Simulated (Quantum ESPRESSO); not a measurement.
## IrO2 (rutile): which axis gives way under pressure?

Cell and atoms of rutile IrO2 are relaxed at set pressures, to see how each axis shrinks. The phase is followed to these pressures whether or not it stays the stable one.

Calculated with Quantum ESPRESSO 7.5, PBEsol, GBRV 1.5 ultrasoft potentials, cutoff 680 eV, Fermi–Dirac smearing 0.05 eV, k-mesh 10×10×14, no spin polarisation, no spin-orbit coupling.

Reference cell, relaxed at zero pressure with PBEsol (P4_2/mnm): a = 4.4775 Å, b = 4.4775 Å, c = 3.1555 Å, α = 90.00°, β = 90.00°, γ = 90.00°.

```csv
atom,x,y,z
Ir,0.0000,0.0000,0.0000
Ir,0.5000,0.5000,0.5000
O,0.3087,0.3087,0.0000
O,0.1913,0.8087,0.5000
O,0.6913,0.6913,0.0000
O,0.8087,0.1913,0.5000
```

| P (GPa) | a (Å) | c (Å) | c/a |
| --- | --- | --- | --- |
| −4.03 | 4.5042 | 3.1631 | 0.7023 |
| 0.01 | 4.4775 | 3.1555 | 0.7048 |
| 5.04 | 4.4467 | 3.1469 | 0.7077 |
| 10.07 | 4.4181 | 3.1391 | 0.7105 |
| 15.10 | 4.3914 | 3.1319 | 0.7132 |
| 20.13 | 4.3663 | 3.1254 | 0.7158 |

**Question.** Give the linear compressibility of each axis at zero pressure, and the edges at 30.14 GPa, a row left out above.

Least squares with l = l0 + l1 P + l2 P² gives for a: l0 = 4.4778 Å, l1 = −6.346e−3 Å/GPa, l2 = 4.05e−5 Å/GPa², so β = −l1/l0 = 1.417 × 10⁻³ GPa⁻¹ and the withheld edge is 4.3233 Å. This extrapolates past the fitted rows. The run itself gives 4.3205 Å, so the estimate misses by 0.0028 Å, more than the largest misfit of the fitted rows (0.0002 Å).

Least squares with l = l0 + l1 P + l2 P² gives for c: l0 = 3.1556 Å, l1 = −1.790e−3 Å/GPa, l2 = 1.45e−5 Å/GPa², so β = −l1/l0 = 0.567 × 10⁻³ GPa⁻¹ and the withheld edge is 3.1148 Å. This extrapolates past the fitted rows. The run itself gives 3.1136 Å, so the estimate misses by 0.0012 Å, more than the largest misfit of the fitted rows (0.0001 Å).

The compressibilities add to the volume compressibility, 2β_a + β_c = 3.402 × 10⁻³ GPa⁻¹, or B0 ≈ 294 GPa; a parabola over so wide a range errs a few per cent to the stiff side. The a axis is the softest, 2.5 times as compressible as c.

Wall times in the study that this comes from, which may hold more runs than are used here (Quantum ESPRESSO's pw.x, cell relaxation, PBEsol, IrO2, 6 atoms, k-mesh 10×10×14, cutoff 680.3 eV): 8 runs, 84 s to 4.2 min each, on 8 MPI ranks of Arm Neoverse V1, shared host.

[Logs are printed without paths, hosts, clocks, repeated set-up lines and the standing remarks that a program may print on its own settings, such as how far it seeks lower states.]
